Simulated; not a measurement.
## Angle-resolved view of the (111) face of rock-salt YN (12-atom slab)

Aim: the bands that angle-resolved photoemission would see on the (111) face of rock-salt YN (12-atom slab), and the vacuum level.

Program: an electronic-structure code. Level of theory: DFT, LDA, plane-wave PAW, default files, scalar-relativistic. Results are calculated unless marked as measured.

### 1. The starting structure

The structure is cubic, space group Fm-3m (No. 225). Conventional cell: a = 4.877 Å, b = 4.877 Å, c = 4.877 Å, α = 90.00°, β = 90.00°, γ = 90.00°. Nearest to Y lie 6 N at 2.44 Å. Nearest to N lie 6 Y at 2.44 Å. Farther neighbours and most contacts between anions are not listed.

### 2. The crystal that the slab is cut from

The crystal itself, as given and without relaxation, is the reference for what the surface changes.

input.yaml

```yaml
crystal:
  lattice:
    - [0.0, 2.4385, 2.4385]
    - [2.4385, 0.0, 2.4385]
    - [2.4385, 2.4385, 0.0]
  atoms:
    - { symbol: "Y", position: [0.0, 0.0, 0.0] }
    - { symbol: "N", position: [0.5, 0.5, 0.5] }
kpoints:
  mp_grid: { grid: [10, 10, 10] }
scf:
  occupations: { method: fermi_dirac, width: 0.02 }
  n_extra_bands: 12
hamiltonian:
  xc: lda
  pseudopotentials: { kind: paw }
output:
  forces: true
  stress: true
  efg: { contact_densities: true }
  dos:
    projected: true
    de: 0.05
    e_range: [-30, 12]
    nscf_kmesh: { grid: [14, 14, 14] }
```

On the command line:

```console
> dft run input.yaml --threads 2 --pin off --max-ram 6144MiB --backend cpu --events-out ev --progress --plain --runs-dir out
```

Numbers of over 12 decimals in the logs are rounded to 6 here.

The program printed:

```text
scf.n_extra_bands = 12 over 8 filled bands (N_el = 16.0): the run solves 20 bands
Y: output.efg is read without spin–orbit coupling, which moves field gradients at and beside such atoms by some per cent and up to a factor of two; PAW files take it under magnetization.noncollinear and magnetization.spin_orbit
Engine: dft, aarch64-unknown-linux-gnu
Pseudopotentials: kind: paw
Pseudopotential: Y, paw, valence charge 11, recommended cutoff 420 eV (normal), Y.paw
Pseudopotential: N, paw, valence charge 5, recommended cutoff 420 eV (normal), N.paw
Functional definition: SPW92
  exchange = slater_x
  correlation = pw_c
Crystal: 2 atoms, lattice volume = 29.000 Å³
Basis set: ecut = 420 eV, 537 PW (Γ)
Bands: 20, of which v1, the nominal top of the filled ones, is band 8 counted from 1 (7 counted from 0)
Symmetry: 48 space group operations
Space group: Fm-3m (ITA 225), of the structure as read, at distance tolerance 3.1e-5 Å
k-points: 47 of 1000
Non-local potential: Y, projectors of the file, l = 0: 3, l = 1: 2, l = 2: 2, l = 3: 1
Non-local potential: N, projectors of the file, l = 0: 2, l = 1: 2, l = 2: 1
PAW form: soft (Blöchl's): semilocal exchange-correlation on the pseudo side does not see the compensation charge
PAW frozen core: Y, regenerated for the run's functional, and the local potential with it (the file was generated under x = pbe(κ = 0.804, μ = 0.219515), c = pbe(β = 0.066725))
PAW frozen core: N, regenerated for the run's functional, and the local potential with it (the file was generated under x = pbe(κ = 0.804, μ = 0.219515), c = pbe(β = 0.066725))
PAW one-centre angular grid: Y, 590 points (default); XC on 64 Gauss nodes
PAW one-centre angular grid: N, 110 points (default); XC on 64 Gauss nodes
Initial density: superposition of atomic densities (neutral atoms: chi_scale 0, normalization atom), corrected by the library's trained network
Initial wavefunctions: pseudopotential atomic-orbital guess
Functional: x = slater, c = lda
SCF iter   1: F=—  HF=-4123.233994 eV  |F-HF|=—  |Δ(HF+E_count)|=         —  Δρ=1.27e-2  dr2=5.60e-2  ethr=1.77e-3  ⟨swp⟩=5.7  Hψ=4407  notcnv=0  defer=77
preconditioner: auto → none  [insulator: Δε(μ)=0.088 eV  Ē_g=23.839 eV  σ=0.020 eV  W_gap=0.80  n_scr=8 (ndim 8)  ℏωp=25.8 eV  f_vac=0.000  D(μ)=0.05/eV (n_scr^D=0)  ε∞_Penn≈2.2]
SCF iter   2: F=—  HF=-4123.225035 eV  |F-HF|=—  |Δ(HF+E_count)|=   8.96e-3  Δρ=5.51e-3  dr2=1.10e-2  ethr=3.50e-4  ⟨swp⟩=1.0  Hψ=1317  notcnv=0  defer=148
SCF iter   3: F=—  HF=-4123.222891 eV  |F-HF|=—  |Δ(HF+E_count)|=   2.14e-3  Δρ=5.96e-4  dr2=8.23e-5  ethr=6.90e-5  ⟨swp⟩=2.0  Hψ=1029  notcnv=0  defer=201
SCF iter   4: F=—  HF=-4123.222877 eV  |F-HF|=—  |Δ(HF+E_count)|=   1.40e-5  Δρ=9.76e-5  dr2=3.50e-6  ethr=5.14e-7  ⟨swp⟩=2.0  Hψ=850  notcnv=0  defer=211
iter 5 did not close the SCF: its close was put off for the readings that it lacked (scf_convergence_deferred on its scf_iter line)
SCF iter   5: F=-4123.222876 eV  HF=-4123.222876 eV  |F-HF|=1.11e-8  |Δ(HF+E_count)|=   6.03e-7  Δρ=1.05e-5  dr2=2.86e-8  ethr=2.19e-8  ⟨swp⟩=2.4  Hψ=1071  notcnv=0  defer=211
SCF iter   6: F=-4123.222876 eV  HF=-4123.222876 eV  |F-HF|=1.91e-11  |Δ(HF+E_count)|=   3.66e-9  Δρ=7.67e-7  dr2=1.11e-10  ethr=1.79e-10  ⟨swp⟩=6.4  Hψ=3899  notcnv=0
SCF 1 converged in 6 iterations: F = -4123.222876 eV  dr2 = 1.11e-10
  greatest PAW one-centre occupation: 0.992 electrons in one spin orbital (limit 2), on the Y atom at site 0 (counted from 0), in its partial waves of l = 0
NSCF: frozen V_eff on 104 k-points
SCF converged after 6 iterations
Free energy (F): -4123.222876 eV
Harris-Foulkes:  -4123.222876 eV  (|F-HF|=1.91e-11)
Internal energy: -4123.222797 eV  (E = F + TS)
E sigma→0 (E₀):  -4123.222837 eV
Entropy (-TS):   -0.000079 eV (-0.040 meV/atom)
Fermi energy:    11.782446 eV
--- Per-component energies (eV) ---
  E_band       = -52.054212
  E_kinetic    = 436.863390
  E_local      = -604.897211  (includes V_loc(G=0)·N_el)
  E_nonlocal   = 100.119242
  E_hartree    = 184.482528
  E_xc         = -233.092643
  E_vxc        = -277.032296  (∫ρ·V_xc dr)
  E_paw        = -2841.937521  (= ΣΔE_a)
  E_vpaw       = -76.072466  (= ΣTr[D̂ρ^β])
  E_aug_tail   = 0.000089  (compensation charges beyond the density's cutoff)
  E_ewald      = -1165.170300
  E_core_change = 0.409630  (= ΣΔE_core)
  E_smearing   = -0.000079  (= −TS)
  E_closure    = -0.000000  (closes the sum)
  Σ components = -4123.222876   (vs F -4123.222876, Δ=0.00e0)
--- Forces (eV/Å), atoms counted from 1 ---
  atom   1  Y     -0.00000000     0.00000000     0.00000000
  atom   2  N      0.00000000    -0.00000000     0.00000000
  max |Σ_I F_I| component: 1.94e-29 eV/Å
--- Stress (GPa, compression-positive) ---
       -5.972862       0.000000       0.000000
        0.000000      -5.972862       0.000000
       -0.000000       0.000000      -5.972862
  P = ⅓ Tr σ = -5.9729 GPa (-59.729 kbar)
--- PAW observables at the nuclei: V_zz in 10²¹ V/m², potentials from the cell's mean, atoms counted from 1 ---
  atom   1  Y  V_zz =    -0.000000   η = 0.0000   by run symmetry: forbidden
            electrostatic potential = -5719.932706 V   contact ρ = 441925.713881 e/Å³
  atom   2  N  V_zz =    -0.000000   η = 0.0000   by run symmetry: forbidden
            electrostatic potential = -520.547074 V   contact ρ = 1391.950418 e/Å³
--- Band table (eV; the first three rows and the last of 47) ---
  k-point 0: bands = [... 4 lower, -0.9649, 11.7390, 11.7390, 11.7390, 14.8119, 14.8119, 14.8119, 15.9496, ... 8 higher]
  k-point 1: bands = [... 4 lower, -0.7834, 11.1071, 11.3908, 11.3908, 14.8958, 15.0622, 15.0622, 16.5206, ... 8 higher]
  k-point 2: bands = [... 4 lower, -0.3211, 9.8898, 10.6895, 10.6895, 15.1291, 15.7259, 15.7259, 17.7198, ... 8 higher]
  k-point 46: bands = [... 4 lower, -0.0620, 9.7047, 10.1708, 10.2766, 14.7132, 16.7185, 19.1217, 19.7169, ... 8 higher]
```

Wall time 2.5 s (2 threads of Arm Neoverse V1, shared host); peak memory 0.37 GiB.

The column dr2 measures how far the density is from self-consistency, as an energy; F and HF (Harris–Foulkes) agree once it is small.

Numbers from this step:

* free energy: -4123.2229 eV
* Fermi energy: 11.78 eV
* symmetry operations: 48
* pressure: -5.973 GPa
* gap on the k-mesh: 0.08684 eV
* zero of energy: valence-band maximum
* share of occupied states in no projected shell: 0.0034 of the occupied states in the window

Maxima picked by a test of local sharpness, so broad peaks and shoulders can be missing; peaks within 0.45 eV of a curve's cut are left out. Valence peaks, by row:

| photon energy (eV) | binding energy (eV) | height (% of the maximum within 13 eV) | main shell | its share (%) |
| --- | --- | --- | --- | --- |
| 21.2 | 2.857 | 31.41 | N 2p | 68.09 |
| 21.2 | 1.657 | 100 | N 2p | 71.04 |
| 100 | 20.56 | 46.7 | Y 4p | 90.86 |
| 100 | 11.56 | 88.4 | N 2s | 98.36 |
| 100 | 1.657 | 100 | N 2p | 96.24 |
| 150 | 20.56 | 115.9 | Y 4p | 96.69 |
| 150 | 11.56 | 100 | N 2s | 94.89 |
| 150 | 2.807 | 24.89 | N 2p | 77.65 |
| 150 | 1.657 | 77.21 | N 2p | 82.45 |
| 1487 | 20.51 | 1191 | Y 4p | 99.78 |
| 1487 | 11.56 | 100 | N 2s | 85.69 |
| 1487 | 2.957 | 15.28 | Y 4d | 67.94 |
| 1487 | 1.707 | 36.35 | Y 4d | 81.03 |
| 8048 | 20.51 | 1954 | Y 4p | 99.88 |
| 8048 | 11.61 | 100 | N 2s | 82.92 |
| 8048 | 2.907 | 16.79 | Y 5s | 75.29 |
| 8048 | 1.757 | 13.95 | Y 4d | 57.26 |

Recipe: projected DOS times atomic cross section and asymmetry factor (linear light, 30° from the polarisation), occupied states only, Fermi edge at 300 K, a Lorentzian width of 0.05 eV growing by 0 eV per eV of binding energy, and a resolution of 0.45 eV. Curves are cut 10 eV under the photon energy, above any shell that the free atom's threshold puts out of reach, or at the lower edge of the window: 10.4 eV at 21.2 eV, 23 eV at 100 eV, 23 eV at 150 eV, 23 eV at 1486.7 eV and 23 eV at 8047.8 eV. Matrix elements of the solid and inelastic losses aren't modelled, nor non-dipole terms, which matter above 3 keV.

How the area divides among the shells (%):

| shell | 21.2 eV | 100 eV | 150 eV | 1486.7 eV | 8047.8 eV |
| --- | --- | --- | --- | --- | --- |
| Y 5s | 0.0 | 0.5 | 0.5 | 0.6 | 1.9 |
| Y 4p | 0.0 | 13.4 | 31.2 | 86.8 | 92.5 |
| Y 4d | 29.1 | 1.6 | 7.3 | 4.7 | 0.8 |
| N 2s | 0.0 | 31.0 | 29.7 | 7.1 | 4.5 |
| N 2p | 70.7 | 53.4 | 31.1 | 0.5 | 0.1 |

Cross sections used, in Mb an electron:

| shell | 21.2 eV | 100 eV | 150 eV | 1486.7 eV | 8047.8 eV |
| --- | --- | --- | --- | --- | --- |
| Y 5s | 0.034 | 0.014 | 0.0081 | 2.0e-4 | 6.6e-6 |
| Y 4p | - | 0.062 | 0.051 | 0.0021 | 2.9e-5 |
| Y 4d | 4.2 | 0.028 | 0.040 | 4.0e-4 | 1.0e-6 |
| N 2s | - | 0.23 | 0.12 | 5.8e-4 | 4.1e-6 |
| N 2p | 3.1 | 0.17 | 0.053 | 2.8e-5 | 3.6e-8 |

At this lattice the functional leaves a pressure of -6.0 GPa, which narrows the bands against the functional's own equilibrium.

[end of part 1 of 4]

[Logs are printed without paths, hosts, clocks, repeated set-up lines and the standing remarks that a program may print on its own settings, such as how far it seeks lower states.]

[Hosts, paths, dates, database ids (printed as entryN), source tags and the programs' standing remarks are cut or masked in the printed files.]

[Maps of the electrostatic potential energy from the program leave out the sawtooth potential of an applied field or a dipole correction, so their vacuum need not be flat; work functions include it.]
